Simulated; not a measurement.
**The substitutional impurity Bi_Si in SiC (P6_3mc) at charge −1**

Wanted: the geometry of Bi_Si at charge −1 in SiC (P6_3mc), and the states that it brings. We take a cell of 108 host atoms with 1 Si taken out and 1 Bi put in.

Calculated with an electronic-structure code; plane-wave PAW DFT, r2SCAN; relaxation and single points of a defect supercell at fixed charge in a uniform background.

## (1) The structure

The cell holds 108 atoms: 53 Si, 54 C and 1 Bi. Cell: a = 9.236 Å, b = 9.236 Å, c = 15.108 Å, α = 90.0°, β = 90.0°, γ = 120.0°. It derives from SiC (space group P6_3mc). Nearest the centre at fractional (0.667, 0.667, 0.500): Bi101 at 0.00 Å, C71 at 1.89 Å, C107 at 1.89 Å, C59 at 1.89 Å, C104 at 1.89 Å, Si77 at 3.08 Å, Si53 at 3.08 Å, Si5 at 3.08 Å. The cell carries charge −1.

Known beforehand: the electronic dielectric constant, (7.09, 7.09, 7.35), and the static one, (10.43, 10.43, 10.95), computed on the host (DFPT, PBEsol, on the r2SCAN cell), and a cell off the functional's own equilibrium shifts the ionic part.

The cell's shortest repeat is 9.2 Å.

## (2) Relaxing the atoms, r2SCAN

Random displacements of about 0.05 Å break the site symmetry at the start, so that the relaxation can reach a distorted minimum if there is one. Forces are taken at one point at (¼, ¼, ¼). The cell holds 1 electron more than the neutral one, with a uniform background that keeps it neutral on the whole.

The input, qm1.relax/input.yaml:

```yaml
crystal:
  lattice:
    - [9.23599493, 0.0, 0.0]
    - [-4.61799746, 7.99860624, 0.0]
    - [0.0, 0.0, 15.1078644]
  atoms:
    - { symbol: Si, position: [0.11111111, 0.22222222, 0.8329854] }
    - { symbol: Si, position: [0.22222222, 0.11111111, 0.3329854] }
[... 2 atom lines left out ...]
    - { symbol: Si, position: [0.0, 0.0, 0.49972248] }
[... 2 atom lines left out ...]
    - { symbol: C, position: [0.0, 0.0, 0.37436694] }
[... 2 atom lines left out ...]
    - { symbol: C, position: [0.22222222, 0.11111111, 0.54152848] }
[... 2 atom lines left out ...]
    - { symbol: Si, position: [0.22222222, 0.44444444, 0.3329854] }
    - { symbol: Si, position: [0.22222222, 0.44444444, 0.66650102] }
[... 7 atom lines left out ...]
    - { symbol: C, position: [0.22222222, 0.44444444, 0.54152848] }
[... 5 atom lines left out ...]
    - { symbol: Si, position: [0.0, 0.66666667, 0.49972248] }
[... 2 atom lines left out ...]
    - { symbol: C, position: [0.0, 0.66666667, 0.37436694] }
    - { symbol: C, position: [0.11111111, 0.88888889, 0.70799668] }
[... 1 atom line left out ...]
    - { symbol: C, position: [0.22222222, 0.77777778, 0.54152848] }
[... 5 atom lines left out ...]
    - { symbol: Si, position: [0.33333333, 0.0, 0.49972248] }
[... 3 atom lines left out ...]
    - { symbol: C, position: [0.44444444, 0.22222222, 0.70799668] }
[... 1 atom line left out ...]
    - { symbol: C, position: [0.55555556, 0.11111111, 0.54152848] }
[... 2 atom lines left out ...]
    - { symbol: Si, position: [0.55555556, 0.44444444, 0.3329854] }
    - { symbol: Si, position: [0.55555556, 0.44444444, 0.66650102] }
[... 1 atom line left out ...]
    - { symbol: Si, position: [0.33333333, 0.33333333, 0.49972248] }
[... 2 atom lines left out ...]
    - { symbol: C, position: [0.33333333, 0.33333333, 0.37436694] }
    - { symbol: C, position: [0.44444444, 0.55555556, 0.70799668] }
    - { symbol: C, position: [0.55555556, 0.44444444, 0.20799668] }
    - { symbol: C, position: [0.55555556, 0.44444444, 0.54152848] }
[... 2 atom lines left out ...]
    - { symbol: Si, position: [0.55555556, 0.77777778, 0.3329854] }
    - { symbol: Si, position: [0.55555556, 0.77777778, 0.66650102] }
[... 1 atom line left out ...]
    - { symbol: Si, position: [0.33333333, 0.66666667, 0.49972248] }
[... 2 atom lines left out ...]
    - { symbol: C, position: [0.33333333, 0.66666667, 0.37436694] }
    - { symbol: C, position: [0.44444444, 0.88888889, 0.70799668] }
    - { symbol: C, position: [0.55555556, 0.77777778, 0.20799668] }
    - { symbol: C, position: [0.55555556, 0.77777778, 0.54152848] }
[... 2 atom lines left out ...]
    - { symbol: Si, position: [0.88888889, 0.11111111, 0.3329854] }
    - { symbol: Si, position: [0.88888889, 0.11111111, 0.66650102] }
[... 1 atom line left out ...]
    - { symbol: Si, position: [0.66666667, 0.0, 0.49972248] }
[... 2 atom lines left out ...]
    - { symbol: C, position: [0.66666667, 0.0, 0.37436694] }
[... 2 atom lines left out ...]
    - { symbol: C, position: [0.88888889, 0.11111111, 0.54152848] }
[... 2 atom lines left out ...]
    - { symbol: Si, position: [0.88888889, 0.44444444, 0.3329854] }
    - { symbol: Si, position: [0.88888889, 0.44444444, 0.66650102] }
[... 1 atom line left out ...]
    - { symbol: Si, position: [0.66666667, 0.33333333, 0.49972248] }
[... 2 atom lines left out ...]
    - { symbol: C, position: [0.66666667, 0.33333333, 0.37436694] }
    - { symbol: C, position: [0.77777778, 0.55555556, 0.70799668] }
[... 1 atom line left out ...]
    - { symbol: C, position: [0.88888889, 0.44444444, 0.54152848] }
[... 2 atom lines left out ...]
    - { symbol: Si, position: [0.88888889, 0.77777778, 0.3329854] }
    - { symbol: Si, position: [0.88888889, 0.77777778, 0.66650102] }
[... 1 atom line left out ...]
    - { symbol: Bi, position: [0.66666667, 0.66666667, 0.49972248] }
[... 2 atom lines left out ...]
    - { symbol: C, position: [0.66666667, 0.66666667, 0.37436694] }
    - { symbol: C, position: [0.77777778, 0.88888889, 0.70799668] }
    - { symbol: C, position: [0.88888889, 0.77777778, 0.20799668] }
    - { symbol: C, position: [0.88888889, 0.77777778, 0.54152848] }
    - { symbol: C, position: [0.77777778, 0.88888889, 0.04152848] }
  host:
    repeats: [3, 3, 1]
    atoms:
      - { symbol: Si, position: [0.33333333, 0.66666667, 0.8329854] }
      - { symbol: Si, position: [0.66666667, 0.33333333, 0.3329854] }
      # ... 10 more atoms of the perfect host
total_charge: -1
basis:
  ecutwfc: 500
  xc_grid: 2
hamiltonian:
  xc: r2scan
  pseudopotentials: { kind: paw, paw: { folder: soft_1 } }
kpoints:
  mp_grid: { grid: [1, 1, 1], shift: [0.25, 0.25, 0.25] }
scf:
  occupations: { method: fixed }
  max_iter: 80
output:
  forces: true
  charged_corrections:
    epsilon: [7.09, 7.09, 7.35]
    static_epsilon: [10.43, 10.43, 10.95]
    defect_position: [0.666667, 0.666667, 0.499722]
relax:
  f_tol: 0.02
  max_steps: 80
  random_displacement: { amplitude: 0.05, seed: 597 }
checkpoint:
  write: "../qm1.relax.run"
  compress: false
  write_wavefunctions: true
  write_every: 100000
```

The run is started by

```bash
> dft run input.yaml --threads 4 --pin off --max-ram 15073MiB --backend cpu --events-out ev --progress --plain --runs-dir out
```

Numbers of over 12 decimals in the logs are rounded to 6 here.

Output:

```text
[... repeated set-up lines and file paths are left out, and long positions are rounded to six places ...]
Engine: dft, aarch64-unknown-linux-gnu
Pseudopotentials: kind: paw
Pseudopotential: Si, paw, valence charge 4, recommended cutoff 500 eV (meta_gga), soft_1/Si.paw
Pseudopotential: C, paw, valence charge 4, recommended cutoff 500 eV (meta_gga), soft_1/C.paw
Pseudopotential: Bi, paw, valence charge 15, recommended cutoff 500 eV (meta_gga), soft_1/Bi.paw
Functional definition: r2SCAN
  parameter k0 = 0.174
  parameter k1 = 0.065
  parameter a1 = 4.9479
  exchange = r2scan_x(k0 = k0, k1 = k1, a1 = a1)
  correlation = r2scan_c
Crystal: 108 atoms, lattice volume = 1116.095 Å³
Basis set: ecut = 500 eV, 28399 PW (Γ), exchange–correlation on 144×144×240 points (8 copies of the dense FFT grid, shifted against one another)
Bands: 330, of which v1, the nominal top of the filled ones, is band 222 counted from 1 (221 counted from 0)
Symmetry: 1 space group operations
k-points: 1
Non-local potential: Si, projectors of the file, l = 0: 2, l = 1: 2, l = 2: 1
Non-local potential: C, projectors of the file, l = 0: 2, l = 1: 2, l = 2: 1
Non-local potential: Bi, projectors of the file, l = 0: 2, l = 1: 2, l = 2: 2, l = 3: 1
PAW form: soft (Blöchl's): semilocal exchange-correlation on the pseudo side does not see the compensation charge
PAW frozen core: Si, regenerated for the run's functional (the file was generated under x = pbe(κ = 0.804, μ = 0.219515), c = pbe(β = 0.066725))
PAW frozen core: C, regenerated for the run's functional (the file was generated under x = pbe(κ = 0.804, μ = 0.219515), c = pbe(β = 0.066725))
PAW frozen core: Bi, regenerated for the run's functional (the file was generated under x = pbe(κ = 0.804, μ = 0.219515), c = pbe(β = 0.066725))
PAW one-centre angular grid: Si, 302 points (default); XC on 160 Gauss nodes
PAW one-centre angular grid: C, 302 points (default); XC on 219 of its mesh's 2255 points in the sphere
PAW one-centre angular grid: Bi, 590 points (default); XC on 160 Gauss nodes
Initial density: superposition of atomic densities (chi_scale 0.1, normalization cell, long waves kept (reshape's long-wave potential 0.07 eV rms))
Initial wavefunctions: pseudopotential atomic-orbital guess
Functional: x = r2scan, c = r2scan; τ floored in thin density (d = 2e-4 eV/Å³)
SCF iter   1: F=—  HF=-59941.309050 eV  |F-HF|=—  |Δ(HF+E_count)|=         —  Δρ=1.31e-1  dr2=2.38e2  dr2_τ=2.77e1  ethr=3.10e-3  ⟨swp⟩=5.0  Hψ=1125  notcnv=0  defer=104
preconditioner: auto → Resta (q_TF=auto, 2.340 Å⁻¹)  ε∞=3.9  [insulator: Δε(μ)=0.025 eV  Ē_g=13.691 eV  n_scr=244 (ndim 8)  ℏωp=23.2 eV  f_vac=0.000  ε∞_Penn≈3.9]
SCF iter   2: F=—  HF=-59882.276772 eV  |F-HF|=—  |Δ(HF+E_count)|=    5.90e1  Δρ=4.86e-2  dr2=2.50e1  dr2_τ=2.68e0  ethr=3.10e-3  ⟨swp⟩=3.0  Hψ=726  notcnv=0  defer=104
SCF iter   3: F=—  HF=-59883.606881 eV  |F-HF|=—  |Δ(HF+E_count)|=    1.33e0  Δρ=1.86e-2  dr2=4.00e0  dr2_τ=8.56e-2  ethr=3.10e-3  ⟨swp⟩=2.0  Hψ=505  notcnv=0  defer=104
SCF iter   4: F=—  HF=-59884.770772 eV  |F-HF|=—  |Δ(HF+E_count)|=    1.16e0  Δρ=6.60e-3  dr2=6.00e0  dr2_τ=2.44e-2  ethr=9.00e-4  ⟨swp⟩=4.0  Hψ=700  notcnv=0  defer=105
SCF iter   5: F=—  HF=-59884.096359 eV  |F-HF|=—  |Δ(HF+E_count)|=   6.74e-1  Δρ=2.57e-3  dr2=9.65e-1  dr2_τ=2.33e-3  ethr=9.00e-4  ⟨swp⟩=3.0  Hψ=292  notcnv=0  defer=105
SCF iter   6: F=—  HF=-59884.027248 eV  |F-HF|=—  |Δ(HF+E_count)|=   6.91e-2  Δρ=1.26e-3  dr2=1.95e-1  dr2_τ=5.63e-4  ethr=2.17e-4  ⟨swp⟩=3.0  Hψ=344  notcnv=0  defer=106
SCF iter   7: F=—  HF=-59884.016488 eV  |F-HF|=—  |Δ(HF+E_count)|=   1.08e-2  Δρ=6.57e-4  dr2=1.19e-2  dr2_τ=1.64e-4  ethr=4.40e-5  ⟨swp⟩=2.0  Hψ=349  notcnv=0  defer=106
SCF iter   8: F=—  HF=-59884.017889 eV  |F-HF|=—  |Δ(HF+E_count)|=   1.40e-3  Δρ=4.05e-4  dr2=2.66e-2  dr2_τ=3.49e-5  ethr=2.68e-6  ⟨swp⟩=2.0  Hψ=352  notcnv=0  defer=106
SCF iter   9: F=—  HF=-59884.016837 eV  |F-HF|=—  |Δ(HF+E_count)|=   1.05e-3  Δρ=2.47e-4  dr2=9.25e-3  dr2_τ=6.51e-6  ethr=2.68e-6  ⟨swp⟩=2.0  Hψ=227  notcnv=0  defer=106
SCF iter  10: F=—  HF=-59884.015853 eV  |F-HF|=—  |Δ(HF+E_count)|=   9.84e-4  Δρ=6.19e-5  dr2=1.57e-4  dr2_τ=2.97e-6  ethr=2.08e-6  ⟨swp⟩=1.0  Hψ=330  notcnv=0  defer=105
SCF iter  11: F=—  HF=-59884.015838 eV  |F-HF|=—  |Δ(HF+E_count)|=   1.47e-5  Δρ=1.94e-5  dr2=4.72e-5  dr2_τ=1.33e-7  ethr=3.53e-8  ⟨swp⟩=2.0  Hψ=389  notcnv=0  defer=105
SCF iter  12: F=-59884.015836 eV  HF=-59884.015837 eV  |F-HF|=1.53e-6  |Δ(HF+E_count)|=   8.92e-7  Δρ=5.86e-6  dr2=1.78e-6  dr2_τ=2.40e-8  ethr=2.25e-9  ⟨swp⟩=3.0  Hψ=1106  notcnv=0
SCF 1 converged in 12 iterations: F = -59884.015836 eV  dr2 = 1.78e-6
  greatest PAW one-centre occupation: 0.988 electrons in one spin orbital (limit 2), on the Bi atom at site 100 (counted from 0), in its partial waves of l = 2
relax step   1: F+E_penalty+E_count = -59884.01583563 eV  Δ(F+E_penalty+E_count) = +0.000e0 eV  max|allowed force component| = 1.056e1 eV/Å  Δτ_max = 0.0000 Å  (12 SCF iters, dr2 threshold 1.00e-5 eV, accepted)
[... the SCF cycles and remarks between the steps are left out from here to the last step ...]
relax step   2: F+E_penalty+E_count = -59889.65240145 eV  Δ(F+E_penalty+E_count) = -5.637e0 eV  max|allowed force component| = 2.437e0 eV/Å  Δτ_max = 0.1947 Å  (7 SCF iters, dr2 threshold 1.00e-4 eV, accepted)
relax step   3: F+E_penalty+E_count = -59891.00244389 eV  Δ(F+E_penalty+E_count) = -1.350e0 eV  max|allowed force component| = 4.087e-1 eV/Å  Δτ_max = 0.0900 Å  (6 SCF iters, dr2 threshold 1.00e-4 eV, accepted)
relax step   4: F+E_penalty+E_count = -59890.92289822 eV  Δ(F+E_penalty+E_count) = +7.955e-2 eV  max|allowed force component| = 9.382e-1 eV/Å  Δτ_max = 0.1145 Å  (7 SCF iters, dr2 threshold 1.04e-5 eV, rejected (line search))
relax step   5: F+E_penalty+E_count = -59891.03374928 eV  Δ(F+E_penalty+E_count) = -3.131e-2 eV  max|allowed force component| = 5.357e-2 eV/Å  Δτ_max = 0.0231 Å  (8 SCF iters, accepted)
relax step   6: F+E_penalty+E_count = -59891.03632163 eV  Δ(F+E_penalty+E_count) = -2.572e-3 eV  max|allowed force component| = 5.396e-2 eV/Å  Δτ_max = 0.0058 Å  (7 SCF iters, accepted)
SCF iter   1: F=—  HF=-59891.037569 eV  |F-HF|=—  |Δ(HF+E_count)|=         —  Δρ=3.91e-4  dr2=1.69e-3  dr2_τ=2.03e-3  ethr=4.37e-6  ⟨swp⟩=5.0  Hψ=627  notcnv=0  defer=106
SCF iter   2: F=—  HF=-59891.037687 eV  |F-HF|=—  |Δ(HF+E_count)|=   1.18e-4  Δρ=2.20e-4  dr2=5.14e-4  dr2_τ=4.15e-6  ethr=3.81e-7  ⟨swp⟩=3.0  Hψ=615  notcnv=0  defer=106
SCF iter   3: F=—  HF=-59891.037667 eV  |F-HF|=—  |Δ(HF+E_count)|=   1.97e-5  Δρ=6.51e-5  dr2=6.52e-4  dr2_τ=3.02e-6  ethr=1.16e-7  ⟨swp⟩=2.0  Hψ=413  notcnv=0  defer=106
SCF iter   4: F=—  HF=-59891.037637 eV  |F-HF|=—  |Δ(HF+E_count)|=   3.02e-5  Δρ=2.72e-5  dr2=1.36e-5  dr2_τ=5.33e-7  ethr=1.16e-7  ⟨swp⟩=2.0  Hψ=287  notcnv=0  defer=104
SCF iter   5: F=—  HF=-59891.037157 eV  |F-HF|=—  |Δ(HF+E_count)|=   4.80e-4  Δρ=1.23e-5  dr2=1.16e-6  dr2_τ=3.89e-8  ethr=3.06e-9  ⟨swp⟩=2.0  Hψ=390  notcnv=0  defer=103
SCF iter   6: F=-59891.037158 eV  HF=-59891.037158 eV  |F-HF|=1.57e-8  |Δ(HF+E_count)|=   6.07e-7  Δρ=2.44e-6  dr2=7.42e-8  dr2_τ=6.44e-9  ethr=2.25e-11  ⟨swp⟩=3.0  Hψ=1168  notcnv=0
SCF 7 converged in 6 iterations: F = -59891.037158 eV  dr2 = 7.42e-8
relax step   7: F+E_penalty+E_count = -59891.03715783 eV  Δ(F+E_penalty+E_count) = -8.362e-4 eV  max|allowed force component| = 1.845e-2 eV/Å  Δτ_max = 0.0045 Å  (6 SCF iters, accepted)
NSCF: frozen V_eff on 1 k-points
the band table was solved once a step of the walk had ended and its energy, with any forces and stress, was formed, with the checks that follow a solve (1715 applications of the Hamiltonian). They found nothing against the state; [...]
iter 1 solved again at ethr=1.67e-11 eV; its pass at ethr=3.10e-3 eV (dr2=7.43e-8 eV) is discarded
SCF iter   1: F=—  HF=-59891.037158 eV  |F-HF|=—  |Δ(HF+E_count)|=         —  Δρ=2.44e-6  dr2=7.43e-8  dr2_τ=6.45e-9  ethr=1.67e-11  ⟨swp⟩=1.0  Hψ=917  notcnv=0
SCF iter   2: F=-59891.037158 eV  HF=-59891.037158 eV  |F-HF|=6.68e-9  |Δ(HF+E_count)|=   2.74e-9  Δρ=1.30e-6  dr2=1.67e-8  dr2_τ=5.09e-10  ethr=1.67e-11  ⟨swp⟩=4.0  Hψ=779  notcnv=0
SCF 8 converged in 2 iterations: F = -59891.037158 eV  dr2 = 1.67e-8
NSCF: frozen V_eff on 1 k-points
the band table was solved once a step of the walk had ended and its energy, with any forces and stress, was formed, with the checks that follow a solve (1068 applications of the Hamiltonian). They found nothing against the state; [...]
SCF converged after 2 iterations
Free energy (F): -59891.037158 eV
Harris-Foulkes:  -59891.037158 eV  (|F-HF|=6.68e-9)
Internal energy: -59891.037158 eV  (E = F + TS)
E sigma→0 (E₀):  -59891.037158 eV
Fermi energy:    12.351552 eV
--- Per-component energies (eV) ---
  E_band       = 1332.886649
  E_kinetic    = 7460.976525
  E_local      = -6728.105639  (includes V_loc(G=0)·N_el)
  E_nonlocal   = 2777.000370
  E_hartree    = 2404.259522
  E_xc         = -5580.776908
  E_vxc        = -6474.039357  (∫ρ·V_xc dr)
  E_paw        = -43651.376734  (= ΣΔE_a)
  E_vpaw       = -815.744881  (= ΣTr[D̂ρ^β])
  E_aug_tail   = 0.000918  (compensation charges beyond the density's cutoff)
  E_vtau       = 304.279498  (kinetic-family band-sum trace: ∫τ·v_τ [+ j·A + Jᵃ·Aᵃ] dr)
  E_ewald      = -16568.501829
  E_core_change = -4.513382  (= ΣΔE_core)
  E_smearing   = -0.000000  (= −TS)
  E_closure    = -0.000000  (closes the sum)
  E_deformation_potential = -18.317105  (in the stress; not in F)
  Σ components = -59891.037158   (vs F -59891.037158, Δ=0.00e0)
--- Forces (eV/Å), atoms counted from 1 ---
  atom   1  Si    -0.00224725    -0.00028403     0.00157203
  atom   2  Si     0.00403534     0.00321800    -0.00315986
  [... 2 atoms left out ...]
  atom   5  Si    -0.00107971     0.00324869     0.00100167
  [... 47 atoms left out ...]
  atom  53  Si    -0.00616928    -0.00171300    -0.00145920
  [... 5 atoms left out ...]
  atom  59  C      0.00168513     0.01844358    -0.00606624
  [... 5 atoms left out ...]
  atom  65  Si    -0.00430264     0.00058272     0.00172225
  [... 5 atoms left out ...]
  atom  71  C     -0.00071468     0.00511812     0.00369501
  [... 5 atoms left out ...]
  atom  77  Si     0.00024045    -0.00001757     0.00122557
  [... 11 atoms left out ...]
  atom  89  Si     0.00409961    -0.00294027    -0.00193249
  [... 11 atoms left out ...]
  atom 101  Bi     0.00421748    -0.00995120     0.00881628
  [... 2 atoms left out ...]
  atom 104  C     -0.00376597    -0.00741396    -0.00049156
  [... 2 atoms left out ...]
  atom 107  C     -0.00713633    -0.00190676     0.00302411
  [... 1 atom left out ...]
  max |Σ_I F_I| component: 4.67e-2 eV/Å
--- Charged-cell corrections in eV (Makov–Payne, q = -1.000 e, ε = [10.430, 10.430, 10.950]) ---
  F (periodic)     = -59891.037158  (uncorrected; the corrections below are reported, never added to it)
  E_corr1          = +0.166523  (monopole, q²α_M/2ε̄L, of the cell on which ε is isotropic)
  F Makov-Payne    = -59890.870635  (F + E_corr1; no measured alignment; for a localised charge, not one spread in a band: unchecked)
  no potential alignment in this run, which stands beside a crystal: run the host's input off dft write-host-input, and read the two finished runs by dft place-levels (neither reads a slab, a wire or a sheet, whose cell leaves a vacuum)
--- Band table (eV) ---
  k-point 0: bands = ["-14.0287", "-14.0106", "-14.0017", "-13.8380", [... 322 left out ...] "18.3445", "18.3608", "18.4121", "18.4229"]
--- Relaxed structure (7 steps of the walk, 6 accepted, 0 SCFs on fresh bases) ---
  F+E_penalty+E_count = -59891.03715783 eV   max|allowed force component| = 1.845e-2 eV/Å
  atoms:
    - { symbol: Si, position: [0.111215, 0.219575, 0.832800] }
    - { symbol: Si, position: [0.223353, 0.115631, 0.331898] }
    [... 2 atoms left out ...]
    - { symbol: Si, position: [0.005851, 0.008177, 0.499310] }
    [... 47 atoms left out ...]
    - { symbol: Si, position: [0.327068, 0.329406, 0.499524] }
    [... 5 atoms left out ...]
    - { symbol: C, position: [0.539651, 0.415430, 0.548125] }
    [... 5 atoms left out ...]
    - { symbol: Si, position: [0.328522, 0.668581, 0.499684] }
    [... 5 atoms left out ...]
    - { symbol: C, position: [0.542861, 0.792400, 0.547601] }
    [... 5 atoms left out ...]
    - { symbol: Si, position: [0.667143, 0.007337, 0.499646] }
    [... 11 atoms left out ...]
    - { symbol: Si, position: [0.666213, 0.328479, 0.500072] }
    [... 11 atoms left out ...]
    - { symbol: Bi, position: [0.666548, 0.667041, 0.498897] }
    [... 2 atoms left out ...]
    - { symbol: C, position: [0.668165, 0.672568, 0.357237] }
    [... 2 atoms left out ...]
    - { symbol: C, position: [0.917983, 0.794511, 0.547495] }
    [... 1 atom left out ...]
```

Wall time 4.5 min (4 threads of Arm Neoverse V1, shared host); peak memory 3.1 GiB; 17 min of CPU time.

Step by step:

```csv
step,energy less that of the first step (eV),largest force component (eV/Å)
1,0.0000,10.5612
2,-5.6366,2.4368
3,-6.9866,0.4087
4,-6.9071,0.9382
5,-7.0179,0.0536
6,-7.0205,0.0540
7,-7.0213,0.0185
```

Relaxation step 4 was tried and not accepted.

The atoms that moved most (Å, from the sites as typed, ahead of the random displacement, the mean shift of all atoms taken out):

```csv
atom,dx,dy,dz,length
C104,-0.015,0.042,-0.258,0.262
C59,-0.015,-0.238,0.100,0.258
C107,0.190,0.128,0.091,0.246
C71,-0.186,0.111,0.092,0.236
Si62,-0.053,0.054,-0.076,0.107
Si98,0.023,0.057,-0.075,0.097
Si51,0.007,-0.051,0.080,0.095
Si99,0.042,0.009,0.076,0.087
```

The largest force component ends at 0.0184 eV/Å, within the tolerance of 0.02 eV/Å. The energy fell by 7.02 eV, counted from the randomly displaced start.

Neighbours of Bi101 at the end:

```csv
atom,distance (Å)
C71,2.124
C104,2.141
C107,2.141
C59,2.146
Si89,3.125
Si53,3.127
Si65,3.129
Si29,3.129
Si50,3.137
Si77,3.140
Si5,3.142
Si98,3.165
Si63,3.165
Si62,3.176
Si99,3.182
Si51,3.187
```

(Continued in part 2 of 2.)

[Logs are printed without paths, hosts, clocks, repeated set-up lines and the standing remarks that a program may print on its own settings, such as how far it seeks lower states.]

[Hosts, paths, dates, database ids (printed as entryN), source tags and the programs' standing remarks are cut or masked in the printed files.]

[A defect's name tells the site on which it was built; relaxed atoms can leave that site.]

[For some hosts the program warned that the k-mesh of the response run may be too coarse for force constants and the static dielectric constant; such warnings are not shown here.]
